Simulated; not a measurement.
# TePtS (model structure): convergence and level of theory in optics

How far do the settings move the optical read-outs of TePtS (model structure)? The cell was made here by substitution or stacking, whether or not such a phase is known.

Calculated with an electronic-structure code; DFT, PBE, plane-wave PAW, default files, scalar-relativistic, independent-particle optical response without local fields.

Report form: the programs' logs are mostly left out.

## Step 1: Set-up

The cell holds 3 atoms: 1 Pt, 1 Te and 1 S. Its edges and angles: a = 3.774 Å, b = 3.774 Å, c = 28.936 Å, α = 90.0°, β = 90.0°, γ = 120.0°. All Se replaced by S in a single layer of TePtSe. Vacuum lies along c. The height across the vacuum is the one that the program set for its solve, not the one typed.

## Step 2: Relaxation

Spectra hang on bond lengths, so the cell is first brought to its minimum.

This step: DFT, PBE, plane-wave PAW, default files, scalar-relativistic, relaxation.

Contents of input.yaml:

```yaml
crystal:
  lattice:
    - [3.77377525, 0.0, 0.0]
    - [-1.88688762, 3.26818523, 0.0]
    - [0.0, 0.0, 18.65900517]
  atoms:
    - { symbol: Pt, position: [0.33333333, 0.66666667, 0.50311653] }
    - { symbol: Te, position: [0.0, 0.0, 0.4311888] }
    - { symbol: S, position: [0.66666667, 0.33333333, 0.5688112] }
  periodic: [true, true, false]
kpoints:
  mp_grid: { grid: [8, 8, 1] }
scf:
  occupations: { method: fermi_dirac, width: 0.05 }
hamiltonian:
  xc: pbe
  pseudopotentials: { kind: paw }
output:
  forces: true
  stress: true
relax:
  f_tol: 0.02
  max_steps: 50
  cell: {}
```

On the command line:

```bash
> dft run input.yaml --threads 4 --pin off --max-ram 8192MiB --backend cpu --events-out ev --progress --plain --runs-dir out
```

It took 7.9 s on 4 threads of AMD EPYC 9R45, shared host; peak memory 0.69 GiB.

With the open boundary the program solves in a cell lengthened to 28.9 Å along the normal; volumes below are of that cell.

Relaxation path:

```
step  energy less that of the first step (eV)  largest force component (eV/Å)  volume (Å³)
   1                                   0.0000                          1.2612       356.88
   2                                   0.0201                          1.2155       364.60
   3                                  -0.0753                          0.2746       364.52
   4                                  -0.0779                          0.0448       363.17
   5                                  -0.0781                          0.0134       363.43
   6                                  -0.0781                          0.0024       363.64
  7*                                  -0.0784                          0.0023       363.64
```

Relaxation steps marked * repeat the geometry before them on a plane-wave basis chosen anew for their cell, so energy and pressure can jump there. Relaxation step 2 was tried and not accepted.

The run keeps the 6 symmetry operations that it works with, so distortions that break them were not tested.

```
cell as run  before  after  change
      a (Å)   3.774  3.809  +0.9 %
      b (Å)   3.774  3.809  +0.9 %
```

The atoms that moved most (Å, along periodic axes as changes of fractional coordinates times the final cell, across vacuum about the mean position):

```
atom     dx     dy      dz  length
 Te2  0.000  0.000  -0.050   0.050
 Pt1  0.000  0.000   0.044   0.044
  S3  0.000  0.000   0.006   0.006
```

The relaxed structure:

```xyz
3
Lattice="3.8093 0.0000 0.0000 -1.9047 3.2990 0.0000 0.0000 0.0000 28.9358" Properties=species:S:1:pos:R:3
Pt    0.0000    2.1993    9.4319
Te    0.0000    0.0000    7.9951
S     1.9047    1.0997   10.6196
```

The relaxation ends with a largest force component of 0.0023 eV/Å.

## Step 3: Spectrum

The spectrum is a sum over vertical transitions between filled and empty bands at the fixed density, so many empty bands are needed.

This step: DFT, PBE, plane-wave PAW, default files, scalar-relativistic, independent-particle optical response without local fields.

Contents of input.yaml:

```yaml
crystal:
  lattice:
    - [3.8093422439, -2.9e-09, 0.0]
    - [-1.9046711194, 3.2989871564, 0.0]
    - [0.0, 0.0, 28.9357941462]
  atoms:
    - { symbol: Pt, position: [0.3333333333, 0.6666666667, 0.3259597467] }
    - { symbol: Te, position: [0.0, 0.0, 0.276305761] }
    - { symbol: S, position: [0.6666666667, 0.3333333333, 0.367006632] }
  periodic: [true, true, false]
kpoints:
  mp_grid: { grid: [8, 8, 1] }
scf:
  occupations: { method: fixed }
hamiltonian:
  xc: pbe
  pseudopotentials: { kind: paw }
output:
  optics:
    e_range: [0, 10]
    de: 0.05
    sigma: 0.1
    nscf_kmesh: { grid: [15, 15, 1] }
    bands: { spectra_wanted_up_to: 10 }
```

Run time: 21 s. Hardware: 4 threads; peak memory 1.4 GiB; 79 s of CPU time.

This step gave:

* static polarisability along x: 9.840 Å
* onset (0.5 % absorbance, or the direct gap if higher): 1.259 eV
* strongest absorbance peak: 5.847 eV
* peak absorbance: 17.71 %
* least direct gap on the mesh: 1.259 eV
* bands summed: 51
* spectra valid up to: 14.51 eV
* program's estimate of the k-sum error in Im epsilon: 0.12 %
* electrons in the f-sum: 19.42

Table of absorbance of the free sheet, E ∥ x or y by photon energy; read off at these points:

photon energy (eV), absorbance of the free sheet, E ∥ x or y (%) and a bar:
```
    0.750        0.0 
    1.000        0.0 
    1.250        8.4 ##############
    1.500       14.0 ########################
    1.750       12.8 ######################
    2.000       11.9 ####################
    2.250       10.1 #################
    2.500       11.5 ####################
    2.750       15.6 ##########################
    3.000       14.0 ########################
    3.250        8.5 ##############
    3.500        6.9 ############
    3.700        9.3 ################
    3.750        9.2 ################
    4.000        5.8 ##########
    4.250        6.7 ###########
    4.500        6.6 ###########
    4.750        8.1 ##############
    5.000        4.6 ########
    5.250       11.7 ####################
    5.500       14.5 #########################
    5.750       16.5 ############################
    5.850       17.7 ##############################
    6.000       14.2 ########################
    6.250       12.8 ######################
    6.500       13.5 #######################
    6.600       14.4 ########################
    6.750       11.7 ####################
    7.000        7.5 #############
    7.250        6.3 ###########
    7.500        5.7 ##########
    7.750        5.8 ##########
    8.000        5.2 #########
    8.250        6.0 ##########
    8.500        5.4 #########
    8.750        7.1 ############
    9.000        7.9 #############
    9.250        7.6 #############
    9.500        7.6 #############
    9.750        7.5 #############
   10.000        8.1 ##############
```

The most distinct maxima of the absorbance of the free sheet, E ∥ x or y lie at 1.50, 2.75, 3.70, 5.85 and 9.10 eV, the highest at 5.85 eV. 

## Step 4: Scissors of 1 eV

A scissors shift moves all empty bands up rigidly, as a cheap stand-in for the quasiparticle correction.

Edit input.yaml of step 3 so:

```diff
@@ -22,2 +22,3 @@
     sigma: 0.1
+    scissors: 1.0
     nscf_kmesh: { grid: [15, 15, 1] }
```

Elapsed: 20 s, on 4 threads; peak memory 1.4 GiB.

This step gave:

| Item | Value |
| --- | --- |
| static polarisability along x | 6.848 Å |
| onset (0.5 % absorbance, or the direct gap if higher) | 2.259 eV |
| strongest absorbance peak | 2.499 eV |
| peak absorbance | 21.05 % |
| least direct gap on the mesh | 2.259 eV |
| bands summed | 46 |
| spectra valid up to | 14.25 eV |
| electrons in the f-sum | 18.66 |

The runs together. Absorbance of the free sheet against photon energy; read off at these points:

```
photon energy (eV)  base run (%)  scissors of 1 eV (%)
             0.750             0                     0
             1.000        0.0101                     0
             1.250          8.42                     0
             1.500          14.0                     0
             1.750          12.8                     0
             2.000          11.9                0.0200
             2.250          10.1                  14.0
             2.500          11.5                  21.1
             2.750          15.6                  18.6
             3.000          14.0                  16.7
             3.250          8.53                  14.0
             3.500          6.88                  15.4
             3.700          9.35                  20.0
             3.750          9.16                  20.0
             4.000          5.78                  17.8
             4.250          6.71                  10.8
             4.500          6.61                  8.66
             4.750          8.12                  11.3
             5.000          4.62                  7.12
             5.250          11.7                  8.16
             5.500          14.5                  7.96
             5.750          16.5                  9.66
             5.850          17.7                  6.44
             6.000          14.2                  5.49
             6.250          12.8                  13.6
             6.500          13.5                  16.6
             6.600          14.4                  17.5
             6.750          11.7                  18.7
             6.850          8.89                  20.1
             7.000          7.52                  16.1
             7.250          6.30                  14.5
             7.500          5.69                  15.2
             7.750          5.84                  13.1
             8.000          5.16                  8.49
             8.250          5.98                  7.10
             8.500          5.40                  6.40
             8.750          7.08                  6.53
             9.000          7.88                  5.76
             9.250          7.57                  6.66
             9.500          7.64                  5.99
             9.750          7.49                  7.82
            10.000          8.07                  8.67
```

The static polarisability goes from 9.84 to 6.85 Å, the least direct gap goes from 1.26 to 2.26 eV, the onset goes from 1.26 to 2.26 eV and the strongest peak, at 5.85 eV before, now lies at 2.50 eV, at about the same cost.

## Step 5: One more variant

In this try the input is made faulty on purpose, to show what that does.

Edit input.yaml of step 4 so:

```diff
@@ -14,2 +14,3 @@
   occupations: { method: fixed }
+  max_iter: 60
 hamiltonian:
@@ -22,4 +23,4 @@
     sigma: 0.1
-    scissors: 1.0
     nscf_kmesh: { grid: [15, 15, 1] }
     bands: { spectra_wanted_up_to: 10 }
+    scissors: -8.0
```

Wall time 19 s (4 threads); peak memory 1.4 GiB.

The run ended with an error after its SCF cycle had converged; no result of it is taken.

The program's message: “Error: optics analysis refused: output.optics.scissors = -8 eV cannot be applied: the least direct gap is 1.259142 eV, at k = (0.000000, 0.200000, 0.000000) in fractional coordinates (k-point 3, solve …”

The fault put into the input: a negative scissors shift larger than the direct gap (output.optics.scissors = -8.0).

The cure is to go back to the base run's input.

## Step 6: Spin-orbit coupling

Does spin-orbit coupling matter here? It needs spinor wave functions, so it costs several times more.

This step: DFT, PBE, plane-wave PAW, default files, with spin-orbit coupling, independent-particle optical response without local fields.

Edit input.yaml of step 5 so:

```diff
@@ -14,6 +14,8 @@
   occupations: { method: fixed }
-  max_iter: 60
 hamiltonian:
   xc: pbe
-  pseudopotentials: { kind: paw }
+  pseudopotentials: { kind: paw_fr }
+magnetization:
+  noncollinear: true
+  spin_orbit: true
 output:
@@ -25,2 +27 @@
     bands: { spectra_wanted_up_to: 10 }
-    scissors: -8.0
```

Elapsed: 2.1 min, on 4 threads; peak memory 3 GiB.

Read-outs, printed or worked out from the files:

* static polarisability along x: 9.860 Å
* onset (0.5 % absorbance, or the direct gap if higher): 1.090 eV
* strongest absorbance peak: 5.631 eV
* peak absorbance: 15.44 %
* least direct gap on the mesh: 1.090 eV
* bands summed: 102
* spectra valid up to: 14.39 eV
* program's estimate of the k-sum error in Im epsilon: 0.07 %
* electrons in the f-sum: 19.44

The absorbance of the free sheet has structure finer than the step of the table below, so its rows give means over 0.5 eV, whole bins alone (the curve runs from 0 to 10 eV). Peaks (eV: height): base run 1.50: 14.0, 2.75: 15.6, 3.70: 9.35, 4.75: 8.12, 5.85: 17.7, 9.10: 8.40; spin-orbit coupling 3.05: 13.5, 5.65: 15.4, 9.00: 8.29.

The runs together. The absorbance of the free sheet by photon energy; means over each step:

```
photon energy (eV)  base run (%)  spin-orbit coupling (%)
               0.5             0                        0
               1.0          1.19                     2.71
               1.5          12.6                     10.8
               2.0          11.8                     10.7
               2.5          12.2                     12.3
               3.0          13.0                     12.2
               3.5          7.75                     8.90
               4.0          7.17                     7.59
               4.5          6.84                     7.29
               5.0          7.13                     8.51
               5.5          13.8                     14.0
               6.0          14.8                     12.9
               6.5          13.2                     12.6
               7.0          7.81                     8.57
               7.5          5.99                     6.82
               8.0          5.44                     6.04
               8.5          5.84                     6.41
               9.0          7.73                     7.75
               9.5          7.54                     7.74
```

The static polarisability hardly moves (9.840 to 9.860 Å), the least direct gap goes from 1.26 to 1.09 eV, the onset goes from 1.26 to 1.09 eV and the strongest peak goes from 5.85 to 5.63 eV, at 6.0 times the base run's time.

## Step 7: Functional LDA

The cell stays as it is, so only the potential changes with the functional.

This step: DFT, LDA, plane-wave PAW, default files, scalar-relativistic, independent-particle optical response without local fields.

Edit input.yaml of step 6 so:

```diff
@@ -15,7 +15,4 @@
 hamiltonian:
-  xc: pbe
-  pseudopotentials: { kind: paw_fr }
-magnetization:
-  noncollinear: true
-  spin_orbit: true
+  xc: lda
+  pseudopotentials: { kind: paw }
 output:
```

Elapsed: 21 s, on 4 threads; peak memory 1.4 GiB; 79 s of CPU time.

Read-outs, printed or worked out from the files:

```
static polarisability along x                         : 10.55 Å
onset (0.5 % absorbance, or the direct gap if higher) : 1.193 eV
strongest absorbance peak                             : 5.762 eV
peak absorbance                                       : 17.07 %
least direct gap on the mesh                          : 1.193 eV
bands summed                                          : 51
spectra valid up to                                   : 14.58 eV
program's estimate of the k-sum error in Im epsilon   : 0.11 %
electrons in the f-sum                                : 19.50
```

[end of part 1 of 2]

[Logs are printed without paths, hosts, clocks, repeated set-up lines and the standing remarks that a program may print on its own settings, such as how far it seeks lower states.]

[Hosts, paths, dates, database ids (printed as entryN), source tags and the programs' standing remarks are cut or masked in the printed files.]
